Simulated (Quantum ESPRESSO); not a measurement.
# E(θ) between the sublattices of MnPd, part 2 of 3

Wanted: bilinear and biquadratic couplings of MnPd from constrained non-collinear runs.

Quantum ESPRESSO 7.5; LDA; plane waves with GBRV 1.5 LDA potentials, no spin-orbit coupling.

So far, largest spin moment in the atom's sphere (μB): step 2 (the collinear order that defines the sublattices) 3.71; step 3 (ferromagnetic, Kohn–Sham states 44, start moments [3.5, 3.5 …) 3.77.

## (4) Angle 0°, no penalty

The two sets tilt by half the angle to either side of z. A collinear state is stationary and needs no penalty.

pw.in reads:

```
&CONTROL
  calculation = 'scf'
  prefix = 'pwscf'
  outdir = './tmp'
  pseudo_dir = './pseudo'
  disk_io = 'nowf'
/
&SYSTEM
  ibrav = 0
  celldm(1) = 8
  nat = 4
  ntyp = 2
  ecutwfc = 34
  ecutrho = 238
  nbnd = 82
  occupations = 'smearing'
  smearing = 'fd'
  degauss = 0.00734986
  noncolin = .true.
  starting_magnetization(1) = 0.2473
  angle1(1) = 0
  angle2(1) = 0
  starting_magnetization(2) = 0
/
&ELECTRONS
  conv_thr = 4d-08
  electron_maxstep = 150
  mixing_beta = 0.3
/
ATOMIC_SPECIES
Mn     54.9380 mn_lda_v1.5.uspp.F.UPF
Pd    106.4200 pd_lda_v1.4.uspp.F.UPF
CELL_PARAMETERS alat
   0.6795927575685    0.0000000000000    0.0000000000000
   0.0000000000000    1.3591855151371    0.0000000000000
   0.0000000000000    0.0000000000000    0.8468335195979
ATOMIC_POSITIONS crystal
Mn      0.0000000000    0.0000000000    0.0000000000
Mn      0.0000000000    0.5000000000    0.0000000000
Pd      0.5000000000    0.2500000000    0.5000000000
Pd      0.5000000000    0.7500000000    0.5000000000
K_POINTS automatic
6 3 6 0 0 0
```

Run with:

```bash
> OMP_NUM_THREADS=1 mpirun -n 4 pw.x -nk 4 -in pw.in > pw.out
```

Log:

```text
[banner, memory and clock lines left out]
Program PWSCF v.7.5 starts

     Found identity + (  0.0000 -0.5000  0.0000) symmetry
     This is a supercell, fractional translations are disabled
     Message from routine setup:
     using ibrav=0 with symmetry is DISCOURAGED, use correct ibrav instead

     bravais-lattice index     =            0
     lattice parameter (alat)  =       8.0000  a.u.
     unit-cell volume          =     400.4935 (a.u.)^3
     number of atoms/cell      =            4
     number of atomic types    =            2
     number of electrons       =        62.00
     number of Kohn-Sham states=           82
     kinetic-energy cutoff     =      34.0000  Ry
     charge density cutoff     =     238.0000  Ry
     scf convergence threshold =      4.0E-08
     mixing beta               =       0.3000
     number of iterations used =            8  plain     mixing
     Exchange-correlation=  SLA  PZ   NOGX NOGC
                           (   1   1   0   0   0   0   0)
     Noncollinear calculation without spin-orbit

     [... lines left out ...]
     PseudoPot. # 1 for Mn read from file:
     mn_lda_v1.5.uspp.F.UPF
     Pseudo is Ultrasoft + core correction, Zval = 15.0

     PseudoPot. # 2 for Pd read from file:
     pd_lda_v1.4.uspp.F.UPF
     Pseudo is Ultrasoft + core correction, Zval = 16.0

     atomic species   valence    mass     pseudopotential
     Mn               15.00    54.93800     Mn( 1.00)
     Pd               16.00   106.42000     Pd( 1.00)

      8 Sym. Ops., with inversion, found

   Cartesian axes

     site n.     atom                  positions (alat units)
         1        Mn     tau(   1) = (   0.0000000   0.0000000   0.0000000  )
         2        Mn     tau(   2) = (   0.0000000   0.6795928   0.0000000  )
         3        Pd     tau(   3) = (   0.3397964   0.3397964   0.4234168  )
         4        Pd     tau(   4) = (   0.3397964   1.0193891   0.4234168  )

     number of k points=    32  Fermi-Dirac smearing, width (Ry)=  0.0073

     Dense  grid:    24903 G-vectors     FFT dimensions: (  27,  54,  36)

     Smooth grid:    10713 G-vectors     FFT dimensions: (  24,  45,  25)

     Check: negative core charge=   -0.000021
     Generating pointlists ...
     new r_m :   0.2642 (alat units)  2.1136 (a.u.) for type    1
     new r_m :   0.2642 (alat units)  2.1136 (a.u.) for type    2

     Initial potential from superposition of free atoms

     starting charge      59.9999, renormalised to      62.0000

     negative rho (up, down):  1.456E-01 0.000E+00

     atom number    1 relative position :    0.0000   0.0000   0.0000
     charge :    13.758580  (integrated on a sphere of radius 0.264)
     magnetization :          0.000000    0.000000    3.365387
     magnetization/charge:    0.000000    0.000000    0.244603
     polar coord.: r, theta, phi [deg] :     3.365387    0.000000  360.000000

     atom number    2 relative position :    0.0000   0.6796   0.0000
     charge :    13.758580  (integrated on a sphere of radius 0.264)
     magnetization :          0.000000    0.000000    3.365387
     magnetization/charge:    0.000000    0.000000    0.244603
     polar coord.: r, theta, phi [deg] :     3.365387    0.000000  360.000000

     atom number    3 relative position :    0.3398   0.3398   0.4234
     charge :    14.986729  (integrated on a sphere of radius 0.264)
     magnetization :          0.000000    0.000000    0.063872
     magnetization/charge:    0.000000    0.000000    0.004262
     polar coord.: r, theta, phi [deg] :     0.063872    0.000000  360.000000

     atom number    4 relative position :    0.3398   1.0194   0.4234
     charge :    14.986729  (integrated on a sphere of radius 0.264)
     magnetization :          0.000000    0.000000    0.063872
     magnetization/charge:    0.000000    0.000000    0.004262
     polar coord.: r, theta, phi [deg] :     0.063872    0.000000  360.000000

     Starting wfcs are  100 randomized atomic wfcs

     Self-consistent Calculation

     iteration #  1     ecut=    34.00 Ry     beta= 0.30
     Davidson diagonalization with overlap
     ethr =  1.00E-02,  avg # of iterations =  2.1

     negative rho (up, down):  1.445E-01 0.000E+00

     total energy              =    -817.89683539 Ry
     estimated scf accuracy    <       8.28782715 Ry

     total magnetization       =    -0.00     0.00     5.06 Bohr mag/cell
     absolute magnetization    =     5.35 Bohr mag/cell

     [... further iterations left out ...]

     iteration # 13     ecut=    34.00 Ry     beta= 0.30
     Davidson diagonalization with overlap
     ethr =  3.15E-10,  avg # of iterations =  2.1

     negative rho (up, down):  1.485E-01 0.000E+00

     atom number    1 relative position :    0.0000   0.0000   0.0000
     charge :    13.565526  (integrated on a sphere of radius 0.264)
     magnetization :         -0.000000    0.000000    3.765669
     magnetization/charge:   -0.000000    0.000000    0.277591
     polar coord.: r, theta, phi [deg] :     3.765669    0.000000  360.000000

     atom number    2 relative position :    0.0000   0.6796   0.0000
     charge :    13.565571  (integrated on a sphere of radius 0.264)
     magnetization :          0.000000    0.000000    3.765668
     magnetization/charge:    0.000000    0.000000    0.277590
     polar coord.: r, theta, phi [deg] :     3.765668    0.000000  360.000000

     atom number    3 relative position :    0.3398   0.3398   0.4234
     charge :    14.375523  (integrated on a sphere of radius 0.264)
     magnetization :          0.000000   -0.000000    0.368434
     magnetization/charge:    0.000000   -0.000000    0.025629
     polar coord.: r, theta, phi [deg] :     0.368434    0.000000  360.000000

     atom number    4 relative position :    0.3398   1.0194   0.4234
     charge :    14.375523  (integrated on a sphere of radius 0.264)
     magnetization :         -0.000000   -0.000000    0.368434
     magnetization/charge:   -0.000000   -0.000000    0.025629
     polar coord.: r, theta, phi [deg] :     0.368434    0.000000  360.000000

     End of self-consistent calculation

     [... lines left out ...]
     the Fermi energy is    16.4573 ev

!    total energy              =    -819.94140175 Ry
     estimated scf accuracy    <       0.00000002 Ry
     smearing contrib. (-TS)   =      -0.00716494 Ry
     internal energy E=F+TS    =    -819.93423681 Ry

     The total energy is F=E-TS. E is the sum of the following terms:
     one-electron contribution =    -293.05752536 Ry
     hartree contribution      =     186.00851016 Ry
     xc contribution           =    -114.86045138 Ry
     ewald contribution        =    -598.02477024 Ry

     total magnetization       =    -0.00     0.00     8.56 Bohr mag/cell
     absolute magnetization    =     8.63 Bohr mag/cell

     convergence has been achieved in  13 iterations
```

It took 41 s on 4 MPI ranks of Arm Neoverse V2, shared host; peak memory 0.48 GiB; 2.7 min of CPU time.

Spin moment in the atom's sphere by atom:

| atom | x (μB) | y (μB) | z (μB) | size |
| --- | --- | --- | --- | --- |
| Mn1 | 0.00 | 0.00 | 3.77 | 3.77 |
| Mn2 | 0.00 | 0.00 | 3.77 | 3.77 |
| Pd3 | 0.00 | 0.00 | 0.37 | 0.37 |
| Pd4 | 0.00 | 0.00 | 0.37 | 0.37 |

Read from the output:

* smearing term TS: 0.09748 eV
* magnetization: 0, 0, 8.557 μB
* absolute magnetization: 8.634 μB
* final state: ferromagnetic

## (5) Angle 45°, lambda 2 Ry

A penalty pulls the polar angle of each moment to the typed one; its size and its azimuth are free.

pw.in, as its differences from that of step 4:

```diff
@@ -11,3 +11,3 @@
   nat = 4
-  ntyp = 2
+  ntyp = 3
   ecutwfc = 34
@@ -20,5 +20,12 @@
   starting_magnetization(1) = 0.2473
-  angle1(1) = 0
+  angle1(1) = 22.501
   angle2(1) = 0
-  starting_magnetization(2) = 0
+  starting_magnetization(2) = 0.2473
+  angle1(2) = 22.501
+  angle2(2) = 180
+  starting_magnetization(3) = 0.0213
+  angle1(3) = 0
+  angle2(3) = 0
+  constrained_magnetization = 'atomic direction'
+  lambda = 2
 /
@@ -30,3 +37,4 @@
 ATOMIC_SPECIES
-Mn     54.9380 mn_lda_v1.5.uspp.F.UPF
+Mn1    54.9380 mn_lda_v1.5.uspp.F.UPF
+Mn2    54.9380 mn_lda_v1.5.uspp.F.UPF
 Pd    106.4200 pd_lda_v1.4.uspp.F.UPF
@@ -37,4 +45,4 @@
 ATOMIC_POSITIONS crystal
-Mn      0.0000000000    0.0000000000    0.0000000000
-Mn      0.0000000000    0.5000000000    0.0000000000
+Mn1     0.0000000000    0.0000000000    0.0000000000
+Mn2     0.0000000000    0.5000000000    0.0000000000
 Pd      0.5000000000    0.2500000000    0.5000000000
```

Log:

```text
     [... lines left out ...]
Program PWSCF v.7.5 starts
     [... lines left out ...]
     number of atoms/cell      =            4
     [... lines left out ...]
     number of electrons       =        62.00
     number of Kohn-Sham states=           82
     kinetic-energy cutoff     =      34.0000  Ry
     charge density cutoff     =     238.0000  Ry
     scf convergence threshold =      4.0E-08
     [... lines left out ...]
     Noncollinear calculation without spin-orbit
     [... lines left out ...]
      4 Sym. Ops., with inversion, found
     [... lines left out ...]
     number of k points=    40  Fermi-Dirac smearing, width (Ry)=  0.0073
     [... lines left out ...]
     iteration # 13     ecut=    34.00 Ry     beta= 0.30
     [... lines left out ...]
     constraint energy (Ry) =      0.00010789
     atom number    1 relative position :    0.0000   0.0000   0.0000
     [... lines left out ...]
     magnetization :          1.483803    0.000000    3.450949
     [... lines left out ...]
     atom number    2 relative position :    0.0000   0.6796   0.0000
     [... lines left out ...]
     magnetization :         -1.483807    0.000000    3.450954
     [... lines left out ...]
     atom number    3 relative position :    0.3398   0.3398   0.4234
     [... lines left out ...]
     magnetization :         -0.000000   -0.000000    0.332888
     [... lines left out ...]
     atom number    4 relative position :    0.3398   1.0194   0.4234
     [... lines left out ...]
     magnetization :         -0.000000    0.000000    0.332888
     [... lines left out ...]
     the Fermi energy is    16.4602 ev
!    total energy              =    -819.94490782 Ry
     estimated scf accuracy    <          9.8E-09 Ry
     smearing contrib. (-TS)   =      -0.00685465 Ry
     [... lines left out ...]
     total magnetization       =    -0.00     0.00     7.83 Bohr mag/cell
     absolute magnetization    =     8.56 Bohr mag/cell
     [... lines left out ...]
     convergence has been achieved in  13 iterations
```

The job ended after 54 s (4 MPI ranks; peak memory 0.52 GiB; 3.6 min of CPU time).

Spin moment in the atom's sphere by atom:

| atom | x (μB) | y (μB) | z (μB) | size |
| --- | --- | --- | --- | --- |
| Mn1 | 1.48 | 0.00 | 3.45 | 3.76 |
| Mn2 | -1.48 | 0.00 | 3.45 | 3.76 |
| Pd3 | 0.00 | 0.00 | 0.33 | 0.33 |
| Pd4 | 0.00 | 0.00 | 0.33 | 0.33 |

This step gave:

* smearing term TS: 0.09326 eV
* magnetization: 0, 0, 7.834 μB
* absolute magnetization: 8.563 μB
* penalty energy: 1.468 meV
* final state: non-collinear

## (6) Angle 90°, lambda 2 Ry

pw.in, as its differences from that of step 5:

```diff
@@ -20,8 +20,8 @@
   starting_magnetization(1) = 0.2473
-  angle1(1) = 22.501
+  angle1(1) = 45
   angle2(1) = 0
   starting_magnetization(2) = 0.2473
-  angle1(2) = 22.501
+  angle1(2) = 45
   angle2(2) = 180
-  starting_magnetization(3) = 0.0213
+  starting_magnetization(3) = 0.0163
   angle1(3) = 0
```

Log:

```text
     [... lines left out ...]
Program PWSCF v.7.5 starts
     [... lines left out ...]
     number of atoms/cell      =            4
     [... lines left out ...]
     number of electrons       =        62.00
     number of Kohn-Sham states=           82
     kinetic-energy cutoff     =      34.0000  Ry
     charge density cutoff     =     238.0000  Ry
     scf convergence threshold =      4.0E-08
     [... lines left out ...]
     Noncollinear calculation without spin-orbit
     [... lines left out ...]
      4 Sym. Ops., with inversion, found
     [... lines left out ...]
     number of k points=    40  Fermi-Dirac smearing, width (Ry)=  0.0073
     [... lines left out ...]
     iteration # 14     ecut=    34.00 Ry     beta= 0.30
     [... lines left out ...]
     constraint energy (Ry) =      0.00005470
     atom number    1 relative position :    0.0000   0.0000   0.0000
     [... lines left out ...]
     magnetization :          2.653544    0.000000    2.625963
     [... lines left out ...]
     atom number    2 relative position :    0.0000   0.6796   0.0000
     [... lines left out ...]
     magnetization :         -2.653507    0.000000    2.626009
     [... lines left out ...]
     atom number    3 relative position :    0.3398   0.3398   0.4234
     [... lines left out ...]
     magnetization :          0.000001   -0.000000    0.246116
     [... lines left out ...]
     atom number    4 relative position :    0.3398   1.0194   0.4234
     [... lines left out ...]
     magnetization :          0.000001    0.000000    0.246116
     [... lines left out ...]
     the Fermi energy is    16.4633 ev
!    total energy              =    -819.95260333 Ry
     estimated scf accuracy    <       0.00000001 Ry
     smearing contrib. (-TS)   =      -0.00576409 Ry
     [... lines left out ...]
     total magnetization       =     0.00     0.00     5.95 Bohr mag/cell
     absolute magnetization    =     8.37 Bohr mag/cell
     [... lines left out ...]
     convergence has been achieved in  14 iterations
```

Elapsed: 55 s, on 4 MPI ranks; peak memory 0.52 GiB; 3.7 min of CPU time.

Read from the output:

- smearing term TS: 0.07842 eV
- magnetization: 0, 0, 5.946 μB
- absolute magnetization: 8.367 μB
- penalty energy: 0.7442 meV
- final state: non-collinear
- largest moment: 3.733 μB

## (7) Angle 180°, no penalty

pw.in, as its differences from that of step 6:

```diff
@@ -20,12 +20,8 @@
   starting_magnetization(1) = 0.2473
-  angle1(1) = 45
+  angle1(1) = 90
   angle2(1) = 0
   starting_magnetization(2) = 0.2473
-  angle1(2) = 45
+  angle1(2) = 90
   angle2(2) = 180
-  starting_magnetization(3) = 0.0163
-  angle1(3) = 0
-  angle2(3) = 0
-  constrained_magnetization = 'atomic direction'
-  lambda = 2
+  starting_magnetization(3) = 0
 /
```

Log:

```text
     [... lines left out ...]
Program PWSCF v.7.5 starts
     [... lines left out ...]
     number of atoms/cell      =            4
     [... lines left out ...]
     number of electrons       =        62.00
     number of Kohn-Sham states=           82
     kinetic-energy cutoff     =      34.0000  Ry
     charge density cutoff     =     238.0000  Ry
     scf convergence threshold =      4.0E-08
     [... lines left out ...]
     Noncollinear calculation without spin-orbit
     [... lines left out ...]
      8 Sym. Ops., with inversion, found
     [... lines left out ...]
     number of k points=    32  Fermi-Dirac smearing, width (Ry)=  0.0073
     [... lines left out ...]
     iteration # 13     ecut=    34.00 Ry     beta= 0.30
     [... lines left out ...]
     atom number    1 relative position :    0.0000   0.0000   0.0000
     [... lines left out ...]
     magnetization :          3.711768   -0.000000   -0.000000
     [... lines left out ...]
     atom number    2 relative position :    0.0000   0.6796   0.0000
     [... lines left out ...]
     magnetization :         -3.711765   -0.000000   -0.000000
     [... lines left out ...]
     atom number    3 relative position :    0.3398   0.3398   0.4234
     [... lines left out ...]
     magnetization :         -0.000001    0.000000   -0.000000
     [... lines left out ...]
     atom number    4 relative position :    0.3398   1.0194   0.4234
     [... lines left out ...]
     magnetization :         -0.000001   -0.000000    0.000000
     [... lines left out ...]
     the Fermi energy is    16.4551 ev
!    total energy              =    -819.96230251 Ry
     estimated scf accuracy    <          3.0E-09 Ry
     smearing contrib. (-TS)   =      -0.00470311 Ry
     [... lines left out ...]
     total magnetization       =     0.00    -0.00     0.00 Bohr mag/cell
     absolute magnetization    =     7.93 Bohr mag/cell
     convergence has been achieved in  13 iterations
```

It took 43 s on 4 MPI ranks; peak memory 0.49 GiB; 2.8 min of CPU time.

Read from the output:

```yaml
smearing_term_ts: 0.06399 eV
magnetization: 0, 0, 0 μB
absolute_magnetization: 7.929 μB
final_state: antiferromagnetic
largest_moment: 3.712 μB
```

[end of part 2 of 3]

[Logs and program files are shortened in this print: banners, set-up blocks, solver, clock and traceback lines can be left out without a mark of their own.]

[Logs are printed without paths, hosts, clocks, repeated set-up lines and the standing remarks that a program may print on its own settings, such as how far it seeks lower states.]

[Hosts, paths, dates, database ids (printed as entryN), source tags and the programs' standing remarks are cut or masked in the printed files.]

[Where a cell is said to come from a database of computed structures, the database is the Materials Project.]
